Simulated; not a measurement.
**Ca_Sn (0) in a 72-atom cell of SnO2 (P4_2/mnm)**

Wanted: the geometry of Ca_Sn at charge 0 in SnO2 (P4_2/mnm), and the states that it brings. We take a cell of 72 host atoms with 1 Sn taken out and 1 Ca put in.

Program: an electronic-structure code. Level of theory: plane-wave PAW DFT, r2SCAN; relaxation and single points of a defect supercell. Results are calculated unless marked as measured.

### Step 1. The starting structure

The cell holds 72 atoms: 23 Sn, 48 O and 1 Ca. Cell: a = 9.516 Å, b = 9.516 Å, c = 9.602 Å, α = 90.0°, β = 90.0°, γ = 90.0°. It derives from SnO2 (space group P4_2/mnm). Nearest the centre at fractional (0.500, 0.500, 0.667): Ca68 at 0.00 Å, O71 at 2.06 Å, O18 at 2.06 Å, O28 at 2.07 Å, O45 at 2.07 Å, O34 at 2.07 Å, O51 at 2.07 Å, Sn62 at 3.20 Å.

As a file:

```xyz
72
Lattice="9.5155 0.0000 0.0000 0.0000 9.5155 0.0000 0.0000 0.0000 9.6020" Properties=species:S:1:pos:R:3 pbc="T T T"
Sn    2.3789    2.3789    1.6003
Sn    0.0000    0.0000    0.0000
O     0.9233    3.8345    1.6003
O     3.8345    0.9233    1.6003
O     1.4556    1.4556    0.0000
O     3.3022    3.3022    0.0000
Sn    2.3789    2.3789    4.8010
Sn    0.0000    0.0000    3.2007
O     0.9233    3.8345    4.8010
O     3.8345    0.9233    4.8010
O     1.4556    1.4556    3.2007
O     3.3022    3.3022    3.2007
Sn    2.3789    2.3789    8.0017
Sn    0.0000    0.0000    6.4014
O     0.9233    3.8345    8.0017
O     3.8345    0.9233    8.0017
O     1.4556    1.4556    6.4014
O     3.3022    3.3022    6.4014
Sn    2.3789    7.1366    1.6003
Sn    0.0000    4.7578    0.0000
O     0.9233    8.5922    1.6003
O     3.8345    5.6810    1.6003
O     1.4556    6.2134    0.0000
O     3.3022    8.0599    0.0000
Sn    2.3789    7.1366    4.8010
Sn    0.0000    4.7578    3.2007
O     0.9233    8.5922    4.8010
O     3.8345    5.6810    4.8010
O     1.4556    6.2134    3.2007
O     3.3022    8.0599    3.2007
Sn    2.3789    7.1366    8.0017
Sn    0.0000    4.7578    6.4014
O     0.9233    8.5922    8.0017
O     3.8345    5.6810    8.0017
O     1.4556    6.2134    6.4014
O     3.3022    8.0599    6.4014
Sn    7.1366    2.3789    1.6003
Sn    4.7578    0.0000    0.0000
O     5.6810    3.8345    1.6003
O     8.5922    0.9233    1.6003
O     6.2134    1.4556    0.0000
O     8.0599    3.3022    0.0000
Sn    7.1366    2.3789    4.8010
Sn    4.7578    0.0000    3.2007
O     5.6810    3.8345    4.8010
O     8.5922    0.9233    4.8010
O     6.2134    1.4556    3.2007
O     8.0599    3.3022    3.2007
Sn    7.1366    2.3789    8.0017
Sn    4.7578    0.0000    6.4014
O     5.6810    3.8345    8.0017
O     8.5922    0.9233    8.0017
O     6.2134    1.4556    6.4014
O     8.0599    3.3022    6.4014
Sn    7.1366    7.1366    1.6003
Sn    4.7578    4.7578    0.0000
O     5.6810    8.5922    1.6003
O     8.5922    5.6810    1.6003
O     6.2134    6.2134    0.0000
O     8.0599    8.0599    0.0000
Sn    7.1366    7.1366    4.8010
Sn    4.7578    4.7578    3.2007
O     5.6810    8.5922    4.8010
O     8.5922    5.6810    4.8010
O     6.2134    6.2134    3.2007
O     8.0599    8.0599    3.2007
Sn    7.1366    7.1366    8.0017
Ca    4.7578    4.7578    6.4014
O     5.6810    8.5922    8.0017
O     8.5922    5.6810    8.0017
O     6.2134    6.2134    6.4014
O     8.0599    8.0599    6.4014
```

The host's dielectric constants go in as inputs: (4.60, 4.60, 4.91) for the electrons alone, (13.48, 13.48, 10.42) with the ions, from a response run on this crystal (DFPT, PBEsol) at that run's own cell.

The cell's shortest repeat is 9.5 Å.

Spin is on, and the cell's moment is fixed at 2 μB.

### Step 2. Geometry, r2SCAN

Random displacements of about 0.05 Å break the site symmetry at the start, so that the relaxation can reach a distorted minimum if there is one. Forces are taken at one point at (¼, ¼, ¼). The moment is locked at 2 μB to get this spin state; other moments, where tried, are runs of their own.

q0_M2.relax/input.yaml reads:

```yaml
crystal:
  lattice:
    - [4.75775154, 0.0, 0.0]
    - [0.0, 4.75775154, 0.0]
    - [0.0, 0.0, 3.20068146]
  atoms:
    - { symbol: Sn, position: [0.5, 0.5, 0.5] }
    - { symbol: Sn, position: [0.0, 0.0, 0.0] }
    - { symbol: O, position: [0.19405723, 0.80594277, 0.5] }
    - { symbol: O, position: [0.80594277, 0.19405723, 0.5] }
    - { symbol: O, position: [0.30594277, 0.30594277, 0.0] }
    - { symbol: O, position: [0.69405723, 0.69405723, 0.0] }
  supercell: [2, 2, 3]
  defects: [{ substitution: { at: 67, symbol: Ca } }]
basis:
  ecutwfc: 500
  xc_grid: 2
hamiltonian:
  xc: r2scan
  pseudopotentials: { kind: paw, paw: { folder: soft_1 } }
kpoints:
  mp_grid: { grid: [1, 1, 1], shift: [0.25, 0.25, 0.25] }
magnetization:
  spin_polarized: true
  initial_magnetization: 2
  spin_locking: { lock_magnetization: hard }
scf:
  occupations: { method: fixed }
  max_iter: 80
output:
  forces: true
  charged_corrections: { epsilon: [4.6, 4.6, 4.91], static_epsilon: [13.48, 13.48, 10.42] }
relax:
  f_tol: 0.02
  max_steps: 80
  random_displacement: { amplitude: 0.05, seed: 2112 }
checkpoint:
  write: "../q0_M2.relax.run"
  compress: false
  write_wavefunctions: true
  write_every: 100000
```

The run is started by

```
$ dft run input.yaml --threads 8 --pin off --max-ram 15073MiB --backend cpu --events-out ev --progress --plain --runs-dir out
```

Numbers of over 12 decimals in the logs are rounded to 6 here.

Output:

```text
[... repeated set-up lines and file paths are left out, and long positions are rounded to six places ...]
Warning: This run holds its total moment fixed (magnetization.spin_locking.lock_magnetization: hard) and mixes its density by anderson or broyden (scf.mixing.algorithm, typed or taken by auto). [...]
Engine: dft, aarch64-unknown-linux-gnu
Pseudopotentials: kind: paw
Pseudopotential: Sn, paw, valence charge 14, recommended cutoff 500 eV (meta_gga), soft_1/Sn.paw
Pseudopotential: O, paw, valence charge 6, recommended cutoff 500 eV (meta_gga), soft_1/O.paw
Pseudopotential: Ca, paw, valence charge 10, recommended cutoff 500 eV (meta_gga), soft_1/Ca.paw
Functional definition: r2SCAN
  parameter k0 = 0.174
  parameter k1 = 0.065
  parameter a1 = 4.9479
  exchange = r2scan_x(k0 = k0, k1 = k1, a1 = a1)
  correlation = r2scan_c
Crystal: 72 atoms, lattice volume = 869.415 Å³
Basis set: ecut = 500 eV, 22119 PW (Γ), exchange–correlation on 144×144×144 points (8 copies of the dense FFT grid, shifted against one another)
Bands: 383, of which v1, the nominal top of the filled ones, is band 310 counted from 1 (309 counted from 0)
Symmetry: 1 space group operations
k-points: 1
Non-local potential: Sn, projectors of the file, l = 0: 2, l = 1: 2, l = 2: 2, l = 3: 1
Non-local potential: O, projectors of the file, l = 0: 2, l = 1: 2, l = 2: 1
Non-local potential: Ca, projectors of the file, l = 0: 3, l = 1: 2, l = 2: 2
PAW form: soft (Blöchl's): semilocal exchange-correlation on the pseudo side does not see the compensation charge
PAW frozen core: Sn, regenerated for the run's functional (the file was generated under x = pbe(κ = 0.804, μ = 0.219515), c = pbe(β = 0.066725))
PAW frozen core: O, regenerated for the run's functional (the file was generated under x = pbe(κ = 0.804, μ = 0.219515), c = pbe(β = 0.066725))
PAW frozen core: Ca, regenerated for the run's functional (the file was generated under x = pbe(κ = 0.804, μ = 0.219515), c = pbe(β = 0.066725))
PAW one-centre angular grid: Sn, 590 points (default); XC on 160 Gauss nodes
PAW one-centre angular grid: O, 302 points (default); XC on 160 Gauss nodes
PAW one-centre angular grid: Ca, 302 points (default); XC on 160 Gauss nodes
Initial density: superposition of atomic densities (chi_scale 0.1, normalization cell, long waves kept (reshape's long-wave potential 0.10 eV rms))
Starting moments: Σ|m| = 2 μB on 72 of 72 sites
Initial wavefunctions: pseudopotential atomic-orbital guess
Functional: x = r2scan, c = r2scan; τ floored in thin density (d = 2e-4 eV/Å³)
SCF iter   1: F=—  HF=-168017.438287 eV  |F-HF|=—  |Δ(HF+E_count)|=         —  Δρ=4.22e-2 (↑4.22e-2 ↓4.19e-2)  dr2=7.18e1  dr2_τ=1.54e0  dr2_m=2.02e-1  M=2.000 μB ∫|m|=2.103 μB  β_m=1.20  ethr=3.10e-3  ⟨swp⟩=6.0  Hψ=2447  notcnv=0  defer=138
preconditioner: auto → Resta (q_TF=auto, 2.579 Å⁻¹)  ε∞=3.3  [insulator: Δε(μ)=0.071 eV  Ē_g=20.862 eV  n_scr=250 (ndim 8)  ℏωp=31.3 eV  f_vac=0.000  ε∞_Penn≈3.3]
spin=Collinear: Resta preconditioning applied to the charge; magnetization (m = ρ↑ − ρ↓) channel mixes plain (no charge-response kernel on spin).
SCF iter   2: F=—  HF=-168009.124235 eV  |F-HF|=—  |Δ(HF+E_count)|=    8.31e0  Δρ=2.86e-2 (↑2.73e-2 ↓2.86e-2)  dr2=2.50e1  dr2_τ=1.64e-1  dr2_m=2.60e-1  M=2.000 μB ∫|m|=2.358 μB  β_m=1.20  ethr=3.10e-3  ⟨swp⟩=2.5  Hψ=1296  notcnv=0  defer=141  κ⁻¹=1.0e0(r=1)
SCF iter   3: F=—  HF=-168008.000799 eV  |F-HF|=—  |Δ(HF+E_count)|=    1.12e0  Δρ=2.03e-2 (↑1.59e-2 ↓2.03e-2)  dr2=7.08e0  dr2_τ=9.51e-2  dr2_m=3.24e-1  M=2.000 μB ∫|m|=2.448 μB  β_m=1.20  ethr=3.10e-3  ⟨swp⟩=2.5  Hψ=1259  notcnv=0  defer=140  κ⁻¹=1.9e-1(r=2)
SCF iter   4: F=—  HF=-168007.943035 eV  |F-HF|=—  |Δ(HF+E_count)|=   5.78e-2  Δρ=1.20e-2 (↑1.13e-2 ↓1.20e-2)  dr2=3.00e0  dr2_τ=4.06e-2  dr2_m=4.67e-2  M=2.000 μB ∫|m|=2.352 μB  β_m=1.20  ethr=1.14e-3  ⟨swp⟩=2.0  Hψ=991  notcnv=0  defer=141  κ⁻¹=6.7e-2(r=3)
SCF iter   5: F=—  HF=-168008.093536 eV  |F-HF|=—  |Δ(HF+E_count)|=   1.51e-1  Δρ=1.44e-2 (↑6.20e-3 ↓1.44e-2)  dr2=2.05e0  dr2_τ=6.56e-2  dr2_m=4.22e-1  M=2.000 μB ∫|m|=2.349 μB  β_m=1.20  ethr=4.84e-4  ⟨swp⟩=2.5  Hψ=1256  notcnv=0  defer=142  κ⁻¹=5.6e-2(r=4)
SCF iter   6: F=—  HF=-168008.243013 eV  |F-HF|=—  |Δ(HF+E_count)|=   1.49e-1  Δρ=1.13e-2 (↑4.54e-3 ↓1.13e-2)  dr2=1.60e0  dr2_τ=3.15e-2  dr2_m=2.00e-1  M=2.000 μB ∫|m|=2.339 μB  β_m=1.20  ethr=3.30e-4  ⟨swp⟩=2.0  Hψ=926  notcnv=0  defer=142  κ⁻¹=6.4e-3(r=5)
SCF iter   7: F=—  HF=-168008.221359 eV  |F-HF|=—  |Δ(HF+E_count)|=   2.17e-2  Δρ=6.00e-3 (↑3.22e-3 ↓6.00e-3)  dr2=4.20e-1  dr2_τ=1.15e-2  dr2_m=5.99e-2  M=2.000 μB ∫|m|=2.320 μB  β_m=1.20  ethr=2.58e-4  ⟨swp⟩=2.0  Hψ=894  notcnv=0  defer=142  κ⁻¹=5.3e-3(r=6)
SCF iter   8: F=—  HF=-168008.257208 eV  |F-HF|=—  |Δ(HF+E_count)|=   3.58e-2  Δρ=5.46e-3 (↑1.93e-3 ↓5.46e-3)  dr2=3.58e-1  dr2_τ=7.63e-3  dr2_m=5.30e-2  M=2.000 μB ∫|m|=2.319 μB  β_m=1.20  ethr=6.77e-5  ⟨swp⟩=2.0  Hψ=1060  notcnv=0  defer=142  κ⁻¹=3.2e-3(r=7)
SCF iter   9: F=—  HF=-168008.267666 eV  |F-HF|=—  |Δ(HF+E_count)|=   1.05e-2  Δρ=2.79e-3 (↑1.05e-3 ↓2.79e-3)  dr2=9.98e-2  dr2_τ=2.32e-3  dr2_m=1.45e-2  M=2.000 μB ∫|m|=2.319 μB  β_m=1.20  ethr=5.77e-5  ⟨swp⟩=2.0  Hψ=780  notcnv=0  defer=142  κ⁻¹=1.4e-3(r=8)
SCF iter  10: F=—  HF=-168008.271029 eV  |F-HF|=—  |Δ(HF+E_count)|=   3.36e-3  Δρ=1.68e-3 (↑7.20e-4 ↓1.68e-3)  dr2=4.02e-2  dr2_τ=7.66e-4  dr2_m=4.74e-3  M=2.000 μB ∫|m|=2.324 μB  β_m=1.20  ethr=1.61e-5  ⟨swp⟩=2.5  Hψ=788  notcnv=0  defer=142  κ⁻¹=9.9e-4(r=8)
SCF iter  11: F=—  HF=-168008.273815 eV  |F-HF|=—  |Δ(HF+E_count)|=   2.79e-3  Δρ=1.05e-3 (↑4.79e-4 ↓1.05e-3)  dr2=1.46e-2  dr2_τ=2.57e-4  dr2_m=1.66e-3  M=2.000 μB ∫|m|=2.321 μB  β_m=1.20  ethr=6.48e-6  ⟨swp⟩=2.0  Hψ=788  notcnv=0  defer=142  κ⁻¹=8.0e-4(r=8)
SCF iter  12: F=—  HF=-168008.275096 eV  |F-HF|=—  |Δ(HF+E_count)|=   1.28e-3  Δρ=1.72e-3 (↑3.73e-4 ↓1.72e-3)  dr2=3.27e-2  dr2_τ=6.86e-4  dr2_m=5.78e-3  M=2.000 μB ∫|m|=2.319 μB  β_m=1.20  ethr=2.35e-6  ⟨swp⟩=2.0  Hψ=866  notcnv=0  defer=142  κ⁻¹=5.7e-4(r=8)
SCF iter  13: F=—  HF=-168008.275437 eV  |F-HF|=—  |Δ(HF+E_count)|=   3.41e-4  Δρ=1.22e-3 (↑2.48e-4 ↓1.22e-3)  dr2=1.76e-2  dr2_τ=3.25e-4  dr2_m=2.87e-3  M=2.000 μB ∫|m|=2.318 μB  β_m=1.20  ethr=2.35e-6  ⟨swp⟩=2.0  Hψ=900  notcnv=0  defer=142  κ⁻¹=4.2e-4(r=8)
SCF iter  14: F=—  HF=-168008.275412 eV  |F-HF|=—  |Δ(HF+E_count)|=   2.46e-5  Δρ=1.09e-3 (↑2.05e-4 ↓1.09e-3)  dr2=1.34e-2  dr2_τ=2.58e-4  dr2_m=2.31e-3  M=2.000 μB ∫|m|=2.318 μB  β_m=1.20  ethr=2.35e-6  ⟨swp⟩=1.5  Hψ=631  notcnv=0  defer=136  κ⁻¹=1.9e-4(r=8)
[...]
SCF iter   6: F=—  HF=-168011.324785 eV  |F-HF|=—  |Δ(HF+E_count)|=   4.16e-6  Δρ=3.17e-5 (↑1.66e-5 ↓3.17e-5)  dr2=1.53e-5  dr2_τ=3.03e-7  dr2_m=1.62e-6  M=2.000 μB ∫|m|=2.327 μB  β_m=1.20  ethr=2.08e-8  ⟨swp⟩=2.0  Hψ=690  notcnv=0  defer=136  κ⁻¹=3.1e-4(r=5)
SCF iter   7: F=—  HF=-168011.325901 eV  |F-HF|=—  |Δ(HF+E_count)|=   1.12e-3  Δρ=2.47e-5 (↑1.19e-5 ↓2.47e-5)  dr2=8.58e-6  dr2_τ=1.74e-7  dr2_m=1.09e-6  M=2.000 μB ∫|m|=2.327 μB  β_m=1.20  ethr=2.47e-9  ⟨swp⟩=1.5  Hψ=772  notcnv=0  defer=136  κ⁻¹=2.6e-4(r=6)
SCF iter   8: F=—  HF=-168011.325901 eV  |F-HF|=—  |Δ(HF+E_count)|=   8.27e-7  Δρ=1.70e-5 (↑9.46e-6 ↓1.70e-5)  dr2=5.22e-6  dr2_τ=6.56e-8  dr2_m=3.66e-7  M=2.000 μB ∫|m|=2.327 μB  β_m=1.20  ethr=1.38e-9  ⟨swp⟩=1.5  Hψ=765  notcnv=0  defer=136  κ⁻¹=3.7e-5(r=7)
SCF iter   9: F=—  HF=-168011.325903 eV  |F-HF|=—  |Δ(HF+E_count)|=   1.08e-6  Δρ=3.17e-5 (↑5.04e-6 ↓3.17e-5)  dr2=1.18e-5  dr2_τ=2.25e-7  dr2_m=1.93e-6  M=2.000 μB ∫|m|=2.327 μB  β_m=1.20  ethr=8.42e-10  ⟨swp⟩=2.0  Hψ=853  notcnv=0  defer=136  κ⁻¹=1.5e-5(r=8)
SCF iter  10: F=—  HF=-168011.325902 eV  |F-HF|=—  |Δ(HF+E_count)|=   2.08e-7  Δρ=9.29e-6 (↑3.77e-6 ↓9.29e-6)  dr2=1.37e-6  dr2_τ=2.25e-8  dr2_m=1.42e-7  M=2.000 μB ∫|m|=2.327 μB  β_m=1.20  ethr=8.42e-10  ⟨swp⟩=2.0  Hψ=853  notcnv=0  defer=136  κ⁻¹=4.3e-5(r=8)
SCF iter  11: F=—  HF=-168011.325902 eV  |F-HF|=—  |Δ(HF+E_count)|=   2.30e-8  Δρ=1.01e-5 (↑1.82e-6 ↓1.01e-5)  dr2=1.19e-6  dr2_τ=2.47e-8  dr2_m=2.04e-7  M=2.000 μB ∫|m|=2.327 μB  β_m=1.20  ethr=2.21e-10  ⟨swp⟩=2.0  Hψ=957  notcnv=0  defer=136  κ⁻¹=8.6e-5(r=8)
SCF iter  12: F=—  HF=-168011.325902 eV  |F-HF|=—  |Δ(HF+E_count)|=   2.24e-8  Δρ=1.98e-6 (↑8.85e-7 ↓1.98e-6)  dr2=5.11e-8  dr2_τ=1.14e-9  dr2_m=6.41e-9  M=2.000 μB ∫|m|=2.327 μB  β_m=1.20  ethr=1.61e-11  ⟨swp⟩=2.5  Hψ=2257  notcnv=0  κ⁻¹=2.7e-5(r=8)
SCF iter  13: F=-168011.325902 eV  HF=-168011.325902 eV  |F-HF|=1.10e-8  |Δ(HF+E_count)|=   1.27e-8  Δρ=1.07e-6 (↑6.77e-7 ↓1.07e-6)  dr2=1.66e-8  dr2_τ=3.34e-10  dr2_m=1.28e-9  M=2.000 μB ∫|m|=2.327 μB  ethr=8.25e-12  ⟨swp⟩=3.0  Hψ=1539  notcnv=0
SCF 8 converged in 13 iterations: F = -168011.325902 eV  dr2 = 1.66e-8
relax step   8: F+E_penalty+E_count = -168011.32590237 eV  Δ(F+E_penalty+E_count) = -1.905e-4 eV  max|allowed force component| = 8.067e-3 eV/Å  Δτ_max = 0.0025 Å  (13 SCF iters, accepted)
NSCF: frozen V_eff on 1 k-points
the band table was solved once a step of the walk had ended and its energy, with any forces and stress, was formed, with the checks that follow a solve (3332 applications of the Hamiltonian). They found nothing against the state; [...]
iter 1 solved again at ethr=2.64e-12 eV; its pass at ethr=3.10e-3 eV (dr2=1.64e-8 eV) is discarded
SCF iter   1: F=—  HF=-168011.325902 eV  |F-HF|=—  |Δ(HF+E_count)|=         —  Δρ=1.07e-6 (↑6.77e-7 ↓1.07e-6)  dr2=1.66e-8  dr2_τ=3.35e-10  dr2_m=1.28e-9  M=2.000 μB ∫|m|=2.327 μB  β_m=1.20  ethr=2.64e-12  ⟨swp⟩=2.0  Hψ=2749  notcnv=0
SCF iter   2: F=-168011.325902 eV  HF=-168011.325902 eV  |F-HF|=1.04e-8  |Δ(HF+E_count)|=   8.47e-9  Δρ=5.94e-7 (↑5.68e-7 ↓5.94e-7)  dr2=4.94e-9  dr2_τ=1.75e-10  dr2_m=4.48e-10  M=2.000 μB ∫|m|=2.327 μB  ethr=2.64e-12  ⟨swp⟩=2.0  Hψ=1392  notcnv=0
SCF 9 converged in 2 iterations: F = -168011.325902 eV  dr2 = 4.94e-9
NSCF: frozen V_eff on 1 k-points
the band table was solved once a step of the walk had ended and its energy, with any forces and stress, was formed, with the checks that follow a solve (2437 applications of the Hamiltonian). They found nothing against the state; [...]
SCF converged after 2 iterations
Stability not checked: this state was not tested for a lower state beside it, because the mixer in use, unlike msr1, does not test its closes by its own steps (another_mixer; see scf.mixing.algorithm and scf.lower_state_search)
Magnetization: 2.0000 μB (311.0000 up, 309.0000 down)
Absolute magnetization: 2.3292 μB (∫|ρ↑−ρ↓|, with the PAW one-centre terms)
Spin contamination: 0.0069 ħ² per cell (⟨S²⟩ above its minimum at these occupations)
Per-site moments (μB) at R_I (Å): [(-0.00102987, 0.847805), (-0.000405831, 0.846266), (0.019911, 0.847861), [... 69 left out ...]
Free energy (F): -168011.325902 eV
Harris-Foulkes:  -168011.325902 eV  (|F-HF|=1.04e-8)
Internal energy: -168011.325902 eV  (E = F + TS)
E sigma→0 (E₀):  -168011.325902 eV
Fermi energy:    8.534658 (↑ 8.530306, ↓ 8.534658) eV
--- Per-component energies (eV) ---
  E_band       = -2011.200990
  E_kinetic    = 12351.287031
  E_local      = -38388.190542  (includes V_loc(G=0)·N_el)
  E_nonlocal   = 5924.469057
  E_hartree    = 17375.958811
  E_xc         = -6169.393299
  E_vxc        = -7010.359984  (∫ρ·V_xc dr)
  E_paw        = -109995.106033  (= ΣΔE_a)
  E_vpaw       = -10080.122369  (= ΣTr[D̂ρ^β])
  E_aug_tail   = 0.014909  (compensation charges beyond the density's cutoff)
  E_vtau       = 439.783447  (kinetic-family band-sum trace: ∫τ·v_τ [+ j·A + Jᵃ·Aᵃ] dr)
  E_ewald      = -49125.524384
  E_core_change = 15.158548  (= ΣΔE_core)
  E_smearing   = -0.000000  (= −TS)
  E_closure    = -0.000000  (closes the sum)
  Σ components = -168011.325902   (vs F -168011.325902, Δ=0.00e0)
--- Forces (eV/Å), atoms counted from 1 ---
  atom   1  Sn    -0.00091072     0.00058445    -0.00584025
  atom   2  Sn    -0.00074900     0.00161809     0.00288905
  [... 15 atoms left out ...]
  atom  18  O      0.00225636     0.00166421    -0.00343739
  [... 9 atoms left out ...]
  atom  28  O      0.00251715    -0.00059094    -0.00245120
  [... 5 atoms left out ...]
  atom  34  O     -0.00043870     0.00107040    -0.00366185
  [... 10 atoms left out ...]
  atom  45  O      0.00089609    -0.00141560     0.00204693
  [... 5 atoms left out ...]
  atom  51  O     -0.00250953     0.00041850     0.00458577
  [... 1 atom left out ...]
  atom  53  O     -0.00063419    -0.00101970    -0.00005728
  [... 2 atoms left out ...]
  atom  56  Sn     0.00047657    -0.00540799    -0.00309041
  [... 5 atoms left out ...]
  atom  62  Sn    -0.00371196     0.00810352     0.00374030
  [... 5 atoms left out ...]
  atom  68  Ca    -0.00087937    -0.00106095    -0.00046011
  [... 2 atoms left out ...]
  atom  71  O     -0.00034333     0.00073615     0.00059186
  [... 1 atom left out ...]
  max |Σ_I F_I| component: 1.83e-3 eV/Å
--- Band table (eV) ---
  k-point 0 ↑: bands = ["-28.8332", "-12.8697", "-12.8556", "-12.8282", [... 375 left out ...] "20.7068", "20.7874", "20.7928", "20.8242"]
  k-point 0 ↓: bands = ["-28.8426", "-12.8597", "-12.8483", "-12.8141", [... 375 left out ...] "20.7213", "20.8032", "20.8148", "20.8421"]
--- Relaxed structure (8 steps of the walk, 7 accepted, 0 SCFs on fresh bases) ---
  F+E_penalty+E_count = -168011.32590237 eV   max|allowed force component| = 8.067e-3 eV/Å
  atoms:
    - { symbol: Sn, position: [0.250234, 0.249505, 0.165554] }
    - { symbol: Sn, position: [0.000222, -0.000565, -0.000117] }
    [... 15 atoms left out ...]
    - { symbol: O, position: [0.337646, 0.336912, 0.665348] }
    [... 9 atoms left out ...]
    - { symbol: O, position: [0.396125, 0.601648, 0.481675] }
    [... 5 atoms left out ...]
    - { symbol: O, position: [0.397884, 0.603344, 0.850058] }
    [... 10 atoms left out ...]
    - { symbol: O, position: [0.602361, 0.395585, 0.481767] }
    [... 5 atoms left out ...]
    - { symbol: O, position: [0.604127, 0.397279, 0.850073] }
    [... 1 atom left out ...]
    - { symbol: O, position: [0.652431, 0.153667, 0.665953] }
    [... 2 atoms left out ...]
    - { symbol: Sn, position: [0.499939, 0.499481, 0.001669] }
    [... 5 atoms left out ...]
    - { symbol: Sn, position: [0.500343, 0.499429, 0.330113] }
    [... 5 atoms left out ...]
    - { symbol: Ca, position: [0.500095, 0.499475, 0.665897] }
    [... 2 atoms left out ...]
    - { symbol: O, position: [0.662637, 0.661929, 0.666437] }
    [... 1 atom left out ...]
```

Wall time 7.6 min (8 threads of Arm Neoverse V1, shared host); peak memory 5 GiB.

Step by step:

```
step  energy less that of the first step (eV)  largest force component (eV/Å)
   1                                   0.0000                          3.8705
   2                                  -2.6736                          0.8983
   3                                  -3.0353                          0.1061
   4                                  -3.0480                          0.0567
   5                                  -3.0389                          0.1337
   6                                  -3.0482                          0.0485
   7                                  -3.0492                          0.0270
   8                                  -3.0494                          0.0081
```

Relaxation step 5 was tried and not accepted.

The atoms that moved most (Å, from the sites as typed, ahead of the random displacement, the mean shift of all atoms taken out):

```
atom      dx      dy      dz  length
 O28  -0.066   0.049  -0.169   0.188
 O51   0.066  -0.049   0.168   0.187
 O34  -0.050   0.065   0.168   0.187
 O45   0.049  -0.065  -0.168   0.187
 O18  -0.091  -0.091  -0.005   0.129
 O71   0.091   0.090   0.005   0.128
 O17  -0.042  -0.042  -0.001   0.059
 O72   0.042   0.042   0.001   0.059
```

The largest force component ends at 0.0081 eV/Å, within the tolerance of 0.02 eV/Å. The energy fell by 3.05 eV, counted from the randomly displaced start.

Neighbours of Ca68 at the end:

```
atom  distance (Å)
 O71         2.187
 O18         2.187
 O34         2.247
 O45         2.247
 O28         2.248
 O51         2.248
Sn56         3.224
Sn62         3.224
```

(Continued in part 2 of 2.)

[Logs are printed without paths, hosts, clocks, repeated set-up lines and the standing remarks that a program may print on its own settings, such as how far it seeks lower states.]

[Hosts, paths, dates, database ids (printed as entryN), source tags and the programs' standing remarks are cut or masked in the printed files.]

[A defect's name tells the site on which it was built; relaxed atoms can leave that site.]

[For some hosts the program warned that the k-mesh of the response run may be too coarse for force constants and the static dielectric constant; such warnings are not shown here.]
